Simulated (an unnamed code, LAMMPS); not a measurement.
# Charge trapping in a frame of Mg2+ TFSI- in gamma-butyrolactone from 290 K (110 atoms)

Aim: add and remove one electron in a frame of Mg2+ TFSI- in gamma-butyrolactone from 290 K (110 atoms), with atoms held and relaxed, and read trapping energy and localisation.

Method: Kohn-Sham DFT, PBE+D4, PAW (set soft_2), plane waves, in the unnamed code.

**1. The starting structure**

The cell holds 110 atoms: 4 N, 8 S, 24 O, 24 C, 24 F, 24 H and 2 Mg. Its edges and angles: a = 11.291 Å, b = 11.291 Å, c = 11.291 Å, α = 90.0°, β = 90.0°, γ = 90.0°. 4 gamma-butyrolactone, 2 Mg2+, 4 TFSI- placed at random, at 1.75 g/cm³; overlaps pushed apart, then 10 ps at 550 K with divalent ions of Li, Roberts, Chakravorty and Merz (J. Chem. Theory Comput. 9, 2733 (2013)); MMFF94 bonds, angles, torsions, charges and radii (Halgren, J. Comput. Chem. 17, 490 (1996)) in harmonic and 12-6 forms; charges of ions scaled by 0.8. Snapshot after 30 ps at 290 K and fixed volume.

What the set-up can't give: The network of contacts between molecules at the start is that of the classical potential that made the cell, and needn't be the one that DFT or experiment would give. The Brillouin zone is sampled at Γ only, in a cell whose shortest periodic width is 11 Å. The liquid is relaxed first, so the results are those of a frozen frame at zero temperature.

**2. Single point at the start**

The forces at the start show how far the geometry lies from a minimum of this functional.

input.yaml reads:

```yaml
crystal:
  lattice:
    - [11.29094, 0.0, 0.0]
    - [0.0, 11.29094, 0.0]
    - [0.0, 0.0, 11.29094]
  atoms:
    - { symbol: "N", position: [0.95263, 0.57813, 0.20926] }
    - { symbol: S, position: [0.95382, 0.70963, 0.25514] }
    - { symbol: O, position: [0.05308, 0.74332, 0.33186] }
    - { symbol: O, position: [0.83977, 0.74953, 0.29491] }
    - { symbol: C, position: [0.97599, 0.78373, 0.11074] }
    - { symbol: F, position: [0.86797, 0.82599, 0.06657] }
    - { symbol: F, position: [0.03462, 0.70979, 0.03429] }
    - { symbol: F, position: [0.05085, 0.87811, 0.12446] }
    - { symbol: S, position: [0.97851, 0.48926, 0.30995] }
    - { symbol: O, position: [0.02398, 0.54284, 0.42142] }
    - { symbol: O, position: [0.0377, 0.38534, 0.26922] }
    - { symbol: C, position: [0.82554, 0.43663, 0.33098] }
    - { symbol: F, position: [0.81794, 0.34915, 0.40801] }
    - { symbol: F, position: [0.77205, 0.39243, 0.23278] }
    - { symbol: F, position: [0.75243, 0.52513, 0.37472] }
    - { symbol: "N", position: [0.46042, 0.62847, 0.3418] }
    - { symbol: S, position: [0.35312, 0.54546, 0.3208] }
    - { symbol: O, position: [0.31112, 0.53754, 0.19998] }
    - { symbol: O, position: [0.26117, 0.56476, 0.40646] }
    - { symbol: C, position: [0.41728, 0.40711, 0.35584] }
    - { symbol: F, position: [0.53521, 0.40968, 0.32961] }
    - { symbol: F, position: [0.36666, 0.3172, 0.29293] }
    - { symbol: F, position: [0.40776, 0.37534, 0.47229] }
    - { symbol: S, position: [0.41968, 0.76685, 0.35751] }
    - { symbol: O, position: [0.51358, 0.84634, 0.39134] }
    - { symbol: O, position: [0.30109, 0.78755, 0.40548] }
    - { symbol: C, position: [0.40294, 0.8055, 0.20619] }
    - { symbol: F, position: [0.41446, 0.92382, 0.19907] }
    - { symbol: F, position: [0.29085, 0.7814, 0.15834] }
    - { symbol: F, position: [0.48119, 0.75739, 0.12285] }
    - { symbol: "N", position: [0.66232, 0.52311, 0.79542] }
    - { symbol: S, position: [0.6021, 0.45514, 0.68688] }
    - { symbol: O, position: [0.58679, 0.52428, 0.58001] }
    - { symbol: O, position: [0.49469, 0.38698, 0.7195] }
    - { symbol: C, position: [0.71871, 0.34107, 0.66201] }
    - { symbol: F, position: [0.73933, 0.27983, 0.76262] }
    - { symbol: F, position: [0.81871, 0.39302, 0.62219] }
    - { symbol: F, position: [0.68579, 0.25261, 0.58584] }
    - { symbol: S, position: [0.6159, 0.47836, 0.91921] }
    - { symbol: O, position: [0.68389, 0.38386, 0.97454] }
    - { symbol: O, position: [0.48694, 0.45953, 0.93208] }
    - { symbol: C, position: [0.66105, 0.61172, 0.99478] }
    - { symbol: F, position: [0.77702, 0.63315, 0.96984] }
    - { symbol: F, position: [0.64171, 0.6068, 0.11098] }
    - { symbol: F, position: [0.59722, 0.70597, 0.95712] }
    - { symbol: "N", position: [0.14884, 0.675, 0.83362] }
    - { symbol: S, position: [0.18917, 0.78699, 0.75443] }
    - { symbol: O, position: [0.12341, 0.89295, 0.78409] }
    - { symbol: O, position: [0.19522, 0.76125, 0.62872] }
    - { symbol: C, position: [0.34766, 0.79767, 0.81058] }
    - { symbol: F, position: [0.3642, 0.87403, 0.89884] }
    - { symbol: F, position: [0.42957, 0.82811, 0.72252] }
    - { symbol: F, position: [0.38978, 0.68905, 0.85276] }
    - { symbol: S, position: [0.15056, 0.55261, 0.77103] }
    - { symbol: O, position: [0.24354, 0.46954, 0.80013] }
    - { symbol: O, position: [0.12101, 0.55263, 0.64635] }
    - { symbol: C, position: [0.01491, 0.50499, 0.84219] }
    - { symbol: F, position: [0.97512, 0.3987, 0.80323] }
    - { symbol: F, position: [0.92975, 0.59207, 0.82099] }
    - { symbol: F, position: [0.03, 0.49667, 0.96604] }
    - { symbol: O, position: [0.25948, 0.30329, 0.9662] }
    - { symbol: C, position: [0.21586, 0.22599, 0.02522] }
    - { symbol: C, position: [0.08849, 0.20164, 0.04858] }
    - { symbol: C, position: [0.0916, 0.12055, 0.15022] }
    - { symbol: C, position: [0.20599, 0.05887, 0.13642] }
    - { symbol: O, position: [0.28395, 0.14252, 0.07888] }
    - { symbol: H, position: [0.04338, 0.16582, 0.97265] }
    - { symbol: H, position: [0.04858, 0.28599, 0.07362] }
    - { symbol: H, position: [0.01678, 0.06406, 0.16114] }
    - { symbol: H, position: [0.10119, 0.17628, 0.23677] }
    - { symbol: H, position: [0.24869, 0.03356, 0.22134] }
    - { symbol: H, position: [0.20767, 0.97967, 0.08103] }
    - { symbol: O, position: [0.98335, 0.75082, 0.54643] }
    - { symbol: C, position: [0.9013, 0.82372, 0.56389] }
    - { symbol: C, position: [0.78367, 0.79555, 0.62114] }
    - { symbol: C, position: [0.71742, 0.90733, 0.61136] }
    - { symbol: C, position: [0.77281, 0.96849, 0.50968] }
    - { symbol: O, position: [0.89675, 0.93809, 0.5194] }
    [... 26 atom lines left out ...]
    - { symbol: H, position: [0.71113, 0.00341, 0.14417] }
    - { symbol: H, position: [0.76581, 0.12726, 0.06892] }
    - { symbol: H, position: [0.76088, 0.97904, 0.90622] }
    - { symbol: H, position: [0.62182, 0.91935, 0.95299] }
    - { symbol: Mg, position: [0.37398, 0.34824, 0.83938] }
    - { symbol: Mg, position: [0.12348, 0.67339, 0.48672] }
kpoints:
  mp_grid: { grid: [1, 1, 1] }
hamiltonian:
  xc: pbe
  dispersion: d4
scf:
  occupations: { method: fixed }
output:
  forces: true
```

Run with:

```
dft run input.yaml --threads 4 --pin off --max-ram 8192MiB --backend cpu --events-out ev --progress --plain --runs-dir out
```

Numbers of over 12 decimals in the logs are rounded to 6 here.

Log:

```text
[...]
Pseudopotentials: kind: paw
Pseudopotential: N, paw, valence charge 5, recommended cutoff 420 eV (normal), N.paw
Pseudopotential: S, paw, valence charge 6, recommended cutoff 420 eV (normal), S.paw
Pseudopotential: O, paw, valence charge 6, recommended cutoff 420 eV (normal), O.paw
Pseudopotential: C, paw, valence charge 4, recommended cutoff 420 eV (normal), C.paw
Pseudopotential: F, paw, valence charge 7, recommended cutoff 420 eV (normal), F.paw
Pseudopotential: H, paw, valence charge 1, recommended cutoff 420 eV (normal), H.paw
Pseudopotential: Mg, paw, valence charge 10, recommended cutoff 420 eV (normal), Mg.paw
[... 5 lines on functional and potentials left out ...]
Crystal: 110 atoms, lattice volume = 1439.429 Å³
Basis set: ecut = 420 eV, 28113 PW (Γ), exchange–correlation on 160×160×160 points (8 copies of the dense FFT grid, shifted against one another)
Bands: 370, of which v1, the nominal top of the filled ones, is band 260 counted from 1 (259 counted from 0)
Symmetry: 1 space group operations
Space group: P1 (ITA 1), of the structure as read, at distance tolerance 1.1e-4 Å
k-points: 1
[... 15 lines on functional and potentials left out ...]
Initial density: superposition of atomic densities (neutral atoms: chi_scale 0, normalization atom), corrected by the library's trained network
Initial wavefunctions: pseudopotential atomic-orbital guess
[...]
SCF iter   1: F=—  HF=-51998.572653 eV  |F-HF|=—  |Δ(HF+E_count)|=         —  Δρ=6.60e-3  dr2=5.74e-1  ethr=1.77e-3  ⟨swp⟩=4.0  Hψ=1239  notcnv=0  defer=107
preconditioner: auto → Resta (q_TF=auto, 2.302 Å⁻¹)  ε∞=2.7  [insulator: Δε(μ)=4.225 eV  Ē_g=16.802 eV  n_scr=304 (ndim 8)  ℏωp=21.6 eV  f_vac=0.310  ε∞_Penn≈2.7]
SCF iter   2: F=—  HF=-51998.401833 eV  |F-HF|=—  |Δ(HF+E_count)|=   1.71e-1  Δρ=3.31e-3  dr2=1.25e-1  ethr=1.10e-4  ⟨swp⟩=2.0  Hψ=608  notcnv=0  defer=108
SCF iter   3: F=—  HF=-51998.400191 eV  |F-HF|=—  |Δ(HF+E_count)|=   1.64e-3  Δρ=1.49e-3  dr2=3.83e-2  ethr=2.41e-5  ⟨swp⟩=3.0  Hψ=482  notcnv=0  defer=77
automatic band count: iteration 3 solves 339 bands in place of 370: the levels show a gap, and the empty bands left out lie too high to hold charge; the band table lists the bands solved (type scf.n_extra_bands for more)
SCF iter   4: F=—  HF=-51998.394202 eV  |F-HF|=—  |Δ(HF+E_count)|=   5.99e-3  Δρ=5.24e-4  dr2=5.23e-3  ethr=7.37e-6  ⟨swp⟩=3.0  Hψ=519  notcnv=0  defer=77
SCF iter   5: F=—  HF=-51998.393161 eV  |F-HF|=—  |Δ(HF+E_count)|=   1.04e-3  Δρ=3.01e-4  dr2=1.35e-3  ethr=1.01e-6  ⟨swp⟩=2.0  Hψ=568  notcnv=0  defer=77
[...]
SCF iter  10: F=—  HF=-51998.390674 eV  |F-HF|=—  |Δ(HF+E_count)|=   7.23e-9  Δρ=3.14e-6  dr2=1.39e-7  ethr=1.20e-10  ⟨swp⟩=2.0  Hψ=513  notcnv=0  defer=75
SCF iter  11: F=-51998.390674 eV  HF=-51998.390674 eV  |F-HF|=5.51e-9  |Δ(HF+E_count)|=   2.21e-8  Δρ=8.68e-7  dr2=1.24e-8  ethr=1.92e-11  ⟨swp⟩=4.0  Hψ=1104  notcnv=0
SCF 1 converged in 11 iterations: F = -51998.390674 eV  dr2 = 1.24e-8
[...]
SCF converged after 11 iterations
Free energy (F): -51998.390674 eV
Harris-Foulkes:  -51998.390674 eV  (|F-HF|=5.51e-9)
Internal energy: -51998.390674 eV  (E = F + TS)
E sigma→0 (E₀):  -51998.390674 eV
Fermi energy:    0.115369 eV
--- Per-component energies (eV) ---
[...]
Σ components = -51998.390674   (vs F -51998.390674, Δ=0.00e0)
--- Forces (eV/Å), atoms counted from 1 ---
  atom   1  N      0.59734250     0.69528240    -0.55857458
  atom   2  S     -0.69967689     1.27239298     0.29869521
  atom   3  O      0.50000763     0.45022967    -1.20647199
  atom   4  O     -0.55700389     0.46316522     0.22615760
[...]
atom 110  Mg     0.99828615    -0.55691140    -0.33075848
  max |Σ_I F_I| component: 4.75e-5 eV/Å
```

Run time: 12 s. Hardware: 4 threads of Arm Neoverse V2, shared host; peak memory 1.7 GiB; 46 s of CPU time.

The r.m.s. force at the start is 0.99 eV/Å.

**3. Relaxation**

The atoms are relaxed in the fixed cell, aiming at the force tolerance of the input.

input.yaml reads:

```yaml
crystal:
  lattice:
    - [11.29094, 0.0, 0.0]
    - [0.0, 11.29094, 0.0]
    - [0.0, 0.0, 11.29094]
  atoms:
    [... the 110 atom lines of step 2 ...]
kpoints:
  mp_grid: { grid: [1, 1, 1] }
hamiltonian:
  xc: pbe
  dispersion: d4
scf:
  occupations: { method: fixed }
output:
  forces: true
relax:
  f_tol: 0.06
  max_steps: 150
```

Log:

```text
[...]
Crystal: 110 atoms, lattice volume = 1439.429 Å³
Basis set: ecut = 420 eV, 28113 PW (Γ), exchange–correlation on 160×160×160 points (8 copies of the dense FFT grid, shifted against one another)
Bands: 370, of which v1, the nominal top of the filled ones, is band 260 counted from 1 (259 counted from 0)
Symmetry: 1 space group operations
[...]
k-points: 1
[...]
SCF iter   1: F=—  HF=-51998.572653 eV  |F-HF|=—  |Δ(HF+E_count)|=         —  Δρ=6.60e-3  dr2=5.74e-1  ethr=1.77e-3  ⟨swp⟩=4.0  Hψ=1239  notcnv=0  defer=107
[...]
SCF iter   7: F=-51998.390663 eV  HF=-51998.390677 eV  |F-HF|=1.42e-5  |Δ(HF+E_count)|=   2.23e-5  Δρ=4.30e-5  dr2=2.49e-5  ethr=1.73e-8  ⟨swp⟩=3.0  Hψ=1119  notcnv=0
SCF 1 converged in 7 iterations: F = -51998.390663 eV  dr2 = 2.49e-5
[...]
relax step   1: F+E_penalty+E_count = -51998.39066255 eV  Δ(F+E_penalty+E_count) = +0.000e0 eV  max|allowed force component| = 4.542e0 eV/Å  Δτ_max = 0.0000 Å  (7 SCF iters, dr2 threshold 9.00e-5 eV, accepted)
[... from here on, the SCF cycles and remarks between the steps are left out ...]
relax step   2: F+E_penalty+E_count = -52002.53845899 eV  Δ(F+E_penalty+E_count) = -4.148e0 eV  max|allowed force component| = 2.465e0 eV/Å  Δτ_max = 0.1904 Å  (7 SCF iters, dr2 threshold 1.00e-4 eV, accepted)
relax step   3: F+E_penalty+E_count = -52003.97873745 eV  Δ(F+E_penalty+E_count) = -1.440e0 eV  max|allowed force component| = 1.130e0 eV/Å  Δτ_max = 0.1922 Å  (7 SCF iters, dr2 threshold 1.00e-4 eV, accepted)
relax step   4: F+E_penalty+E_count = -52004.24955496 eV  Δ(F+E_penalty+E_count) = -2.708e-1 eV  max|allowed force component| = 8.614e-1 eV/Å  Δτ_max = 0.1433 Å  (7 SCF iters, dr2 threshold 1.00e-4 eV, accepted)
relax step   5: F+E_penalty+E_count = -52004.49055329 eV  Δ(F+E_penalty+E_count) = -2.410e-1 eV  max|allowed force component| = 3.594e-1 eV/Å  Δτ_max = 0.2000 Å  (7 SCF iters, dr2 threshold 1.00e-4 eV, accepted)
relax step   6: F+E_penalty+E_count = -52004.65292675 eV  Δ(F+E_penalty+E_count) = -1.624e-1 eV  max|allowed force component| = 2.999e-1 eV/Å  Δτ_max = 0.1927 Å  (8 SCF iters, dr2 threshold 2.25e-5 eV, accepted)
relax step   7: F+E_penalty+E_count = -52004.73031745 eV  Δ(F+E_penalty+E_count) = -7.739e-2 eV  max|allowed force component| = 3.130e-1 eV/Å  Δτ_max = 0.1825 Å  (8 SCF iters, dr2 threshold 1.57e-5 eV, accepted)
relax step   8: F+E_penalty+E_count = -52004.80859237 eV  Δ(F+E_penalty+E_count) = -7.827e-2 eV  max|allowed force component| = 3.245e-1 eV/Å  Δτ_max = 0.1847 Å  (7 SCF iters, dr2 threshold 6.82e-5 eV, accepted)
relax step   9: F+E_penalty+E_count = -52004.87034356 eV  Δ(F+E_penalty+E_count) = -6.175e-2 eV  max|allowed force component| = 3.395e-1 eV/Å  Δτ_max = 0.1940 Å  (7 SCF iters, dr2 threshold 1.00e-4 eV, accepted)
relax step  10: F+E_penalty+E_count = -52004.92328893 eV  Δ(F+E_penalty+E_count) = -5.295e-2 eV  max|allowed force component| = 3.925e-1 eV/Å  Δτ_max = 0.1525 Å  (7 SCF iters, dr2 threshold 1.00e-4 eV, accepted)
relax step  11: F+E_penalty+E_count = -52004.97401342 eV  Δ(F+E_penalty+E_count) = -5.072e-2 eV  max|allowed force component| = 4.642e-1 eV/Å  Δτ_max = 0.1961 Å  (7 SCF iters, dr2 threshold 1.00e-4 eV, accepted)
relax step  12: F+E_penalty+E_count = -52005.00907175 eV  Δ(F+E_penalty+E_count) = -3.506e-2 eV  max|allowed force component| = 5.472e-1 eV/Å  Δτ_max = 0.1918 Å  (7 SCF iters, dr2 threshold 1.00e-4 eV, accepted)
relax step  13: F+E_penalty+E_count = -52005.04456900 eV  Δ(F+E_penalty+E_count) = -3.550e-2 eV  max|allowed force component| = 7.283e-1 eV/Å  Δτ_max = 0.1935 Å  (7 SCF iters, dr2 threshold 1.00e-4 eV, accepted)
relax step  14: F+E_penalty+E_count = -52005.07718002 eV  Δ(F+E_penalty+E_count) = -3.261e-2 eV  max|allowed force component| = 7.288e-1 eV/Å  Δτ_max = 0.1647 Å  (7 SCF iters, dr2 threshold 1.00e-4 eV, accepted)
relax step  15: F+E_penalty+E_count = -52005.11667230 eV  Δ(F+E_penalty+E_count) = -3.949e-2 eV  max|allowed force component| = 5.213e-1 eV/Å  Δτ_max = 0.1948 Å  (7 SCF iters, dr2 threshold 1.00e-4 eV, accepted)
relax step  16: F+E_penalty+E_count = -52005.14975819 eV  Δ(F+E_penalty+E_count) = -3.309e-2 eV  max|allowed force component| = 3.184e-1 eV/Å  Δτ_max = 0.1945 Å  (7 SCF iters, dr2 threshold 1.00e-4 eV, accepted)
relax step  17: F+E_penalty+E_count = -52005.18153832 eV  Δ(F+E_penalty+E_count) = -3.178e-2 eV  max|allowed force component| = 3.902e-1 eV/Å  Δτ_max = 0.1910 Å  (7 SCF iters, dr2 threshold 3.78e-5 eV, accepted)
relax step  18: F+E_penalty+E_count = -52005.20184918 eV  Δ(F+E_penalty+E_count) = -2.031e-2 eV  max|allowed force component| = 4.707e-1 eV/Å  Δτ_max = 0.1602 Å  (7 SCF iters, dr2 threshold 5.68e-5 eV, accepted)
relax step  19: F+E_penalty+E_count = -52005.22161563 eV  Δ(F+E_penalty+E_count) = -1.977e-2 eV  max|allowed force component| = 4.992e-1 eV/Å  Δτ_max = 0.1604 Å  (6 SCF iters, dr2 threshold 1.00e-4 eV, accepted)
relax step  20: F+E_penalty+E_count = -52005.24318405 eV  Δ(F+E_penalty+E_count) = -2.157e-2 eV  max|allowed force component| = 4.206e-1 eV/Å  Δτ_max = 0.1949 Å  (6 SCF iters, dr2 threshold 1.00e-4 eV, accepted)
relax step  21: F+E_penalty+E_count = -52005.25921347 eV  Δ(F+E_penalty+E_count) = -1.603e-2 eV  max|allowed force component| = 5.451e-1 eV/Å  Δτ_max = 0.1935 Å  (7 SCF iters, dr2 threshold 1.00e-4 eV, accepted)
relax step  22: F+E_penalty+E_count = -52005.27779755 eV  Δ(F+E_penalty+E_count) = -1.858e-2 eV  max|allowed force component| = 4.664e-1 eV/Å  Δτ_max = 0.0978 Å  (6 SCF iters, dr2 threshold 1.00e-4 eV, accepted)
relax step  23: F+E_penalty+E_count = -52005.30509308 eV  Δ(F+E_penalty+E_count) = -2.730e-2 eV  max|allowed force component| = 3.938e-1 eV/Å  Δτ_max = 0.1852 Å  (6 SCF iters, dr2 threshold 1.00e-4 eV, accepted)
relax step  24: F+E_penalty+E_count = -52005.31592978 eV  Δ(F+E_penalty+E_count) = -1.084e-2 eV  max|allowed force component| = 5.235e-1 eV/Å  Δτ_max = 0.1957 Å  (6 SCF iters, dr2 threshold 1.00e-4 eV, accepted)
relax step  25: F+E_penalty+E_count = -52005.32961782 eV  Δ(F+E_penalty+E_count) = -1.369e-2 eV  max|allowed force component| = 4.703e-1 eV/Å  Δτ_max = 0.0902 Å  (5 SCF iters, dr2 threshold 1.00e-4 eV, accepted)
relax step  26: F+E_penalty+E_count = -52005.34766679 eV  Δ(F+E_penalty+E_count) = -1.805e-2 eV  max|allowed force component| = 2.276e-1 eV/Å  Δτ_max = 0.1085 Å  (6 SCF iters, dr2 threshold 1.00e-4 eV, accepted)
relax step  27: F+E_penalty+E_count = -52005.36752163 eV  Δ(F+E_penalty+E_count) = -1.985e-2 eV  max|allowed force component| = 1.431e-1 eV/Å  Δτ_max = 0.1956 Å  (8 SCF iters, dr2 threshold 1.21e-5 eV, accepted)
relax step  28: F+E_penalty+E_count = -52005.38206467 eV  Δ(F+E_penalty+E_count) = -1.454e-2 eV  max|allowed force component| = 2.575e-1 eV/Å  Δτ_max = 0.1938 Å  (8 SCF iters, dr2 threshold 4.79e-6 eV, accepted)
relax step  29: F+E_penalty+E_count = -52005.38979616 eV  Δ(F+E_penalty+E_count) = -7.731e-3 eV  max|allowed force component| = 3.842e-1 eV/Å  Δτ_max = 0.1798 Å  (7 SCF iters, dr2 threshold 2.62e-5 eV, accepted)
relax step  30: F+E_penalty+E_count = -52005.40143007 eV  Δ(F+E_penalty+E_count) = -1.163e-2 eV  max|allowed force component| = 2.444e-1 eV/Å  Δτ_max = 0.0616 Å  (6 SCF iters, dr2 threshold 1.00e-4 eV, accepted)
relax step  31: F+E_penalty+E_count = -52005.41486034 eV  Δ(F+E_penalty+E_count) = -1.343e-2 eV  max|allowed force component| = 1.719e-1 eV/Å  Δτ_max = 0.1075 Å  (7 SCF iters, dr2 threshold 2.42e-5 eV, accepted)
relax step  32: F+E_penalty+E_count = -52005.41995543 eV  Δ(F+E_penalty+E_count) = -5.095e-3 eV  max|allowed force component| = 1.184e-1 eV/Å  Δτ_max = 0.0935 Å  (7 SCF iters, dr2 threshold 1.20e-5 eV, accepted)
relax step  33: F+E_penalty+E_count = -52005.42397349 eV  Δ(F+E_penalty+E_count) = -4.018e-3 eV  max|allowed force component| = 6.518e-2 eV/Å  Δτ_max = 0.0554 Å  (7 SCF iters, dr2 threshold 6.65e-6 eV, accepted)
relax step  34: F+E_penalty+E_count = -52005.42698368 eV  Δ(F+E_penalty+E_count) = -3.010e-3 eV  max|allowed force component| = 4.476e-2 eV/Å  Δτ_max = 0.0327 Å  (9 SCF iters, accepted)
SCF converged after 9 iterations
Free energy (F): -52005.426984 eV
[...]
Internal energy: -52005.426984 eV  (E = F + TS)
E sigma→0 (E₀):  -52005.426984 eV
Fermi energy:    0.216435 eV
[...]
Σ components = -52005.426984   (vs F -52005.426984, Δ=0.00e0)
--- Forces (eV/Å), atoms counted from 1 ---
  atom   1  N      0.02855935    -0.00348267     0.00095382
  atom   2  S     -0.02767292     0.00619964     0.01691650
  atom   3  O     -0.00174879    -0.00438126    -0.01263082
  atom   4  O      0.01390626    -0.00393123    -0.00665586
[...]
atom 110  Mg     0.00486692    -0.00892401     0.00273785
  max |Σ_I F_I| component: 5.71e-5 eV/Å
--- Relaxed structure (34 steps of the walk, 34 accepted, 0 SCFs on fresh bases) ---
  F+E_penalty+E_count = -52005.42698368 eV   max|allowed force component| = 4.476e-2 eV/Å
  atoms:
    - { symbol: N, position: [0.967934, 0.528085, 0.229126] }
    - { symbol: S, position: [0.942055, 0.658364, 0.277148] }
    - { symbol: O, position: [0.039776, 0.704981, 0.350315] }
    - { symbol: O, position: [0.823012, 0.680545, 0.318495] }
[...]
- { symbol: Mg, position: [0.104705, 0.621181, 0.503419] }
```

Wall time 5.3 min (4 threads); peak memory 1.7 GiB.

The relaxation converged after 34 steps, 7.04 eV below its start, with a largest force component of 0.045 eV/Å.

(Part 1 of 4 ends here.)

[Logs are printed without paths, hosts, clocks, repeated set-up lines and the standing remarks that a program may print on its own settings, such as how far it seeks lower states.]

[Hosts, paths, dates, database ids (printed as entryN), source tags and the programs' standing remarks are cut or masked in the printed files.]

[The MMFF94 radii named for the starting cell were scaled by 0.96; in molecules described by MMFF94, hydrogen bound to N, O or S took a small fixed 12-6 site in their place.]
